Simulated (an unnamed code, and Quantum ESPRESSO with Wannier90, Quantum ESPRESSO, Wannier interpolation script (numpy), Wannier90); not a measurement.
## Do two codes agree on the Hall response of TiOs?

Aim: run one cell of TiOs through two programs and see how far the Hall conductivities agree.

Main program and level: unnamed code, and Quantum ESPRESSO with Wannier90; PBE, plane waves, spinors with spin–orbit coupling; Wannier interpolation.

This is a report of a sequence of runs, with most program output left out.

## (1) The structure

The structure is cubic, space group Pm-3m (No. 221). The conventional cell has a = 3.080 Å, b = 3.080 Å, c = 3.080 Å, α = 90.00°, β = 90.00°, γ = 90.00°. Ti has 8 Os at 2.67 Å nearest. Nearest to Os lie 8 Ti at 2.67 Å. Farther neighbours are not listed.

The cell is taken from the Crystallography Open Database. 

## (2) The state with spin–orbit coupling, the unnamed code

A spin Hall current needs spin–orbit coupling here, so the states are spinors from the start. The run fixes the density and the energy scale for the windows of the Wannier step. A path through the zone is solved too, as a test for the model.

The input, input.yaml:

```yaml
crystal:
  lattice:
    - [3.08, 0.0, 0.0]
    - [0.0, 3.08, 0.0]
    - [0.0, 0.0, 3.08]
  atoms:
    - { symbol: Ti, position: [0.5, 0.5, 0.5] }
    - { symbol: Os, position: [0.0, 0.0, 0.0] }
kpoints:
  mp_grid: { grid: [7, 7, 7] }
  band_path:
    path:
      - [0.0, 0.0, 0.0]
      - [0.0, 0.5, 0.0]
      - [0.5, 0.5, 0.0]
      - [0.0, 0.0, 0.0]
      - [0.5, 0.5, 0.5]
      - [0.0, 0.5, 0.0]
    npoints: 15
scf:
  occupations: { method: fermi_dirac, width: 0.05 }
  n_extra_bands: 26
  max_iter: 120
hamiltonian:
  xc: pbe
magnetization:
  noncollinear: true
  spin_orbit: true
output:
  write_bands: true
  eigenvalues: true
checkpoint:
  write: ck
```

The run is started by

```console
dft run input.yaml --threads 2 --pin off --max-ram 6144MiB --backend cpu --events-out ev --progress --plain --runs-dir out
```

It took 10 s on 2 threads of Arm Neoverse V2, shared host; peak memory 0.43 GiB.

Numbers from this step:

```yaml
fermi_energy: 20.43 eV
```

The run, held to time reversal, converged; its Fermi energy lies at 20.43 eV on this program's zero.

## (3) Overlaps and projections

The dense sums are done on a tight-binding model made from this coarse mesh. The frozen window covers the Fermi energy, where the model has to be best; the outer window reaches high to give the trial orbitals states to project on.

Trial orbitals: Ti 4s, Ti 4p, Ti 3d, Os 6s, Os 6p and Os 5d (36 spinor functions). The windows are counted from the Fermi energy of the run before: outer to 41.6 eV above it, frozen to 3.0 eV.

input.yaml, the sections that differ from step 2:

```yaml
kpoints:
  mp_grid: { grid: [7, 7, 7] }
checkpoint:
  read: ck
output:
  wannier:
    kmesh: [5, 5, 5]
    projections:
      - { species: Ti, l: s, shell: 4 }
      - { species: Ti, l: p, shell: 4 }
      - { species: Ti, l: d, shell: 3 }
      - { species: Os, l: s, shell: 6 }
      - { species: Os, l: p, shell: 6 }
      - { species: Os, l: d, shell: 5 }
    seedname: w
    disentanglement: { window: [11.69, 62.06], frozen_window: [11.69, 23.43] }
# crystal, scf, hamiltonian, magnetization: as in step 2
```

Wall time 22 s (2 threads); peak memory 0.95 GiB; 41 s of CPU time.

The run warns that some states missed the solver's threshold; the test on the path below shows whether that reached the model.

The run wrote the overlaps, projections and energies for the next step.

## (4) Interpolation on dense meshes

Now the model is summed over the zone. Several meshes show the convergence; the finer ones use the symmetry of the state to skip equivalent points.

A script picks the subspace from the projections, lowers the spread by a short descent, and takes spin and orbital operators from the orthonormalised projections. Pairs of states closer than 0.02 eV are damped in the spin and orbital sums (the key broadening serves the optics alone). Meshes are rounded to multiples of the Wannier mesh, and the results are averaged over the point group, which imposes its zeros and equalities. The tops of the windows are set anew from the energies on the Wannier mesh. The key l_leaves_out drops the listed p shells from the orbital operator. 

The input, berry.in:

```
seed = w
model = projections
fermi_energy = 20.43382
temperature = 300
threads = 2
electrons = 12
meshes = 25 25 25  55 55 55  80 80 80
reduce_mesh = true
outer_window = 11.69 62.03
frozen_window = 11.69 23.43
subspace_iterations = 15
spread_steps = 150
start = atomic
l_leaves_out = 2 5  # p shells of the metals
broadening = 0.2
bands_file = bands.tsv
path = 0 0 0  0 0.5 0  0.5 0.5 0  0 0 0  0.5 0.5 0.5  0 0.5 0
check_window = 1.5
```

The run is started by

```console
python berry.py berry.in
```

Run time: 73 s. Hardware: 2 threads; peak memory 0.57 GiB; 2.2 min of CPU time.

The model follows the run's bands within 1.5 eV of the Fermi energy to 27 meV r.m.s. and 112 meV at worst, inside the 50 and 400 meV that were set as limits.

On the meshes from coarse to fine the spin Hall component z:xy at 300 K reads -38, -38 and -38 (hbar/e) S/cm. The last step changes it by under 1 %, so at the Fermi energy the sum has settled for this model.

T = 300 K, mesh [80, 80, 80]. Spin Hall conductivity, z:xy = x:yz = y:zx against shift of the Fermi energy, zero at the neutral filling:

shift of the Fermi energy (eV), spin Hall conductivity, z:xy = x:yz = y:zx ((hbar/e) S/cm) and a bar from the least value:
```
    -1.50        702 ##############################
    -1.40        374 #################
    -1.30        171 #########
    -1.20         75 #####
    -1.10         14 ###
    -1.00         -6 ##
    -0.90          1 ##
    -0.80         13 ##
    -0.65         48 ####
    -0.55         81 #####
    -0.45         97 ######
    -0.35         55 ####
    -0.25          8 ##
    -0.15        -20 #
    -0.05        -33 #
     0.00        -38 
     0.05        -43 
     0.15        -48 
     0.25        -49 
     0.35        -42 
     0.45        -20 #
     0.55         -1 ##
     0.65        -10 ##
     0.80        135 #######
     0.90        232 ###########
     1.00        264 ############
     1.10        346 ################
     1.20        355 ################
     1.30        247 ############
     1.40        126 #######
     1.50        171 #########
```

## (5) The state with spin–orbit coupling, Quantum ESPRESSO

The second program starts from the same cell.

The input, scf.in:

```
&control
  calculation = 'scf', prefix = 'w', outdir = './tmp', pseudo_dir = './pseudo'
/
&system
  ibrav = 0, nat = 2, ntyp = 2
  ecutwfc = 71
  occupations = 'smearing', smearing = 'fd', degauss = 0.003675
  nbnd = 55
  noncolin = .true., lspinorb = .true.
/
&electrons
  conv_thr = 1e-09, mixing_beta = 0.4, mixing_mode = 'plain', electron_maxstep = 100
/
CELL_PARAMETERS angstrom
 3.08000000 0.00000000 0.00000000
 0.00000000 3.08000000 0.00000000
 0.00000000 0.00000000 3.08000000
ATOMIC_SPECIES
 Ti 1.0 Ti.upf
 Os 1.0 Os.upf
ATOMIC_POSITIONS crystal
 Ti 0.50000000 0.50000000 0.50000000
 Os 0.00000000 0.00000000 0.00000000
K_POINTS automatic
 7 7 7 0 0 0
```

The run is started by

```console
OMP_NUM_THREADS=1 mpirun -n 2 pw.x -nk 2 -in scf.in > scf.out
```

Read from the output:

- Fermi energy: 20.56 eV

The run, held to time reversal, converged; its Fermi energy lies at 20.56 eV on this program's zero.

## (6) Non-self-consistent run

This interface needs every point of a uniform mesh, without symmetry, and many empty states for the outer window.

The input, nscf.in:

```
&control
  calculation = 'nscf', prefix = 'w', outdir = './tmp', pseudo_dir = './pseudo', verbosity = 'low'
/
&system
  ibrav = 0, nat = 2, ntyp = 2
  ecutwfc = 71
  occupations = 'smearing', smearing = 'fd', degauss = 0.003675
  nbnd = 90
  noncolin = .true., lspinorb = .true.
  nosym = .true., noinv = .true.
/
&electrons
  conv_thr = 1e-09, mixing_beta = 0.4, mixing_mode = 'plain', electron_maxstep = 100, diago_full_acc = .true.
/
CELL_PARAMETERS angstrom
 3.08000000 0.00000000 0.00000000
 0.00000000 3.08000000 0.00000000
 0.00000000 0.00000000 3.08000000
ATOMIC_SPECIES
 Ti 1.0 Ti.upf
 Os 1.0 Os.upf
ATOMIC_POSITIONS crystal
 Ti 0.50000000 0.50000000 0.50000000
 Os 0.00000000 0.00000000 0.00000000
K_POINTS crystal
125
 0.0000000000 0.0000000000 0.0000000000 0.00800000
 0.0000000000 0.0000000000 0.2000000000 0.00800000
 0.0000000000 0.0000000000 0.4000000000 0.00800000
 ... (the rest of the uniform mesh)
```

The run is started by

```console
OMP_NUM_THREADS=1 mpirun -n 2 pw.x -nk 2 -in nscf.in > nscf.out
```

Hardware: 2 MPI ranks.

## (7) Overlaps, projections and spin matrices

Overlaps between neighbouring points give spreads and the position operator; the spin matrices serve the spin current.

The input, pw2wan.in:

```
&inputpp
  outdir = './tmp', prefix = 'w', seedname = 'w'
  write_mmn = .true., write_amn = .true., write_spn = .true., spn_formatted = .true.
/
```

The run is started by

```console
OMP_NUM_THREADS=1 mpirun -n 2 pw2wannier90.x -in pw2wan.in > pw2wannier90.out
```

## (8) Wannier90

The subspace is chosen for smoothness across the zone with the frozen states kept; with no localisation steps the functions are the projections of the trial orbitals on that subspace.

The input, w.win:

```
num_wann = 36
num_bands = 74
exclude_bands = 1-16
dis_win_max = 65.19
dis_froz_max = 23.56
dis_num_iter = 100
dis_conv_tol = 1e-7
dis_mix_ratio = 0.8
num_iter = 0
conv_tol = 1e-6
conv_window = 4
num_print_cycles = 50
guiding_centres = true
spinors = true
spn_formatted = true
write_u_matrices = true
begin projections
f=0.500000,0.500000,0.500000:s;p;d
f=0.000000,0.000000,0.000000:s;p;d
end projections
begin unit_cell_cart
ang
 3.08000000 0.00000000 0.00000000
 0.00000000 3.08000000 0.00000000
 0.00000000 0.00000000 3.08000000
end unit_cell_cart
begin atoms_frac
Ti 0.50000000 0.50000000 0.50000000
Os 0.00000000 0.00000000 0.00000000
end atoms_frac
mp_grid = 5 5 5
begin kpoints
 0.0000000000 0.0000000000 0.0000000000
 0.0000000000 0.0000000000 0.2000000000
 0.0000000000 0.0000000000 0.4000000000
 ... (the rest of the uniform mesh)
end kpoints
```

The run is started by

```console
OMP_NUM_THREADS=1 mpirun -n 2 wannier90.x w > wannier90.out
```

Wannier90's subspace iteration was stopped at its cap, which is common practice; the check of the interpolation is the first test of the model.

Numbers from this step:

| Quantity | Value |
| --- | --- |
| gauge-invariant spread | 28.77 Å² |
| diagonal spread | 5.91e-4 Å² |
| off-diagonal spread | 20.72 Å² |
| total spread | 49.49 Å² |

Interpolated by postw90 (geninterp) along a path through the zone, the model misses the run's bands near the Fermi energy by 23 meV r.m.s. (98 meV at most).

## (9) Sums over the zone

The same sums are made on Wannier90's model.

A script takes Wannier90's subspace and gauge as they are, with no iterations of its own, and reads the exact spin matrices. Pairs of states closer than 0.02 eV are damped in the spin and orbital sums (the key broadening serves the optics alone). Meshes are rounded to multiples of the Wannier mesh, and the results are averaged over the point group, which imposes its zeros and equalities. The key l_leaves_out drops the listed p shells from the orbital operator. 

The input, berry.in:

```
seed = w
model = wannier90
reduce_mesh = true
fermi_energy = 20.55909
temperature = 300
threads = 2
electrons = 12
meshes = 25 25 25  55 55 55  80 80 80
outer_window = 11.77 65.19
frozen_window = 11.77 23.56
l_leaves_out = 2 5  # p shells of the metals
broadening = 0.05
```

The run is started by

```console
python berry.py berry.in
```

It took 62 s on 2 threads; peak memory 0.59 GiB.

Counting electrons on the dense mesh moves the Fermi energy by -28 meV from the typed one; the mesh and smearing of the self-consistent run and the miss of the model all enter. All sums of the script use the moved value.

The model follows the run's bands within 1.5 eV of the Fermi energy to 23 meV r.m.s. and 98 meV at worst, inside the 50 and 400 meV that were set as limits.

On the meshes from coarse to fine the spin Hall component z:xy at 300 K reads -34, -34 and -35 (hbar/e) S/cm. The last step changes it by under 1 %, so at the Fermi energy the sum has settled for this model.

## (10) Side by side

Potentials: PAW in the unnamed code, norm-conserving in Quantum ESPRESSO. Cutoffs 420 and 966 eV, self-consistent meshes 7×7×7 and 7×7×7, smearing 0.05 and 0.05 eV.

```csv
quantity,unnamed code,Quantum ESPRESSO
spin Hall conductivity ((hbar/e) S/cm),-38,-35
"miss along the path near the Fermi energy, r.m.s. (eV)",0.02686,0.0226
```

The runs together, line z:xy. Table of spin Hall conductivity, z:xy by shift of the Fermi energy, zero at the neutral filling; values in (hbar/e) S/cm:

```csv
shift of the Fermi energy (eV),unnamed code,Quantum ESPRESSO
-1.50,702,749
-1.35,252,265
-1.20,75.2,74.7
-1.05,-3.2,-9.2
-0.95,-3.3,-12.4
-0.80,12.9,3.3
-0.65,48.2,42.4
-0.50,98,95.7
-0.35,54.9,61.3
-0.20,-8.9,-4.3
-0.05,-33,-29.5
0.00,-38.5,-34.7
0.05,-42.9,-38.9
0.20,-49.5,-44.8
0.35,-41.6,-36.2
0.50,-6,1
0.65,-9.8,-1.3
0.80,135,119
0.95,251,254
1.05,293,293
1.20,355,364
1.35,162,207
1.50,171,192
```

## (11) A check by hand

The volume an atom is 14.61 Å³, and its cube root, d = 2.44 Å, serves as a length scale. One conductance quantum over that length gives (e²/h)/d = 3.874×10⁻⁵ S / 2.44×10⁻⁸ cm = 1588 S/cm. The computed -35 (ħ/e) × S/cm is -0.02 of that. For a sample with a resistivity of 50 μΩ cm (σ = 2×10⁴ S/cm, a value assumed for the example) the spin Hall angle, θ = (2e/ħ) σ_s/σ, would be 2 × -35/20000 = -0.35 %; authors who leave out the factor 2 quote half of that.

## (12) Outcome

- spin Hall conductivity, the unnamed code: -38 (hbar/e) S/cm
- spin Hall conductivity, Quantum ESPRESSO: -35 (hbar/e) S/cm

**Reading.** At the Fermi energy the spin Hall values are small in both programs, -38 and -35. Over the scan the two curves (z:xy) lie furthest apart at a shift of -1.45 eV (541 against 590), which is 6.5 % of the larger curve's peak. Both models are summed by one script on like meshes, so this tests the states and the Wannier functions, not the sum. The spin operators differ too: projected for the unnamed code, exact for Quantum ESPRESSO. postw90, at 0 K, on coarse meshes and at the typed Fermi energy (+28 meV from the one used above), gives a spin Hall component z:xy of -45.8 on 15×15×15; sums at 0 K on such meshes scatter, so these are rough checks. Only the intrinsic part is computed; wherever there are carriers, scattering adds side-jump and skew parts of either sign.

[Logs and program files are shortened in this print: banners, set-up blocks, solver, clock and traceback lines can be left out without a mark of their own.]

[Logs are printed without paths, hosts, clocks, repeated set-up lines and the standing remarks that a program may print on its own settings, such as how far it seeks lower states.]

[Hosts, paths, dates, database ids (printed as entryN), source tags and the programs' standing remarks are cut or masked in the printed files.]

[Where a cell is said to come from a database of computed structures, the database is the Materials Project.]

[Lattice constants of own cells that a recipe calls measured were typed without a cited source.]

[This study's Quantum ESPRESSO runs used version 7.5.]
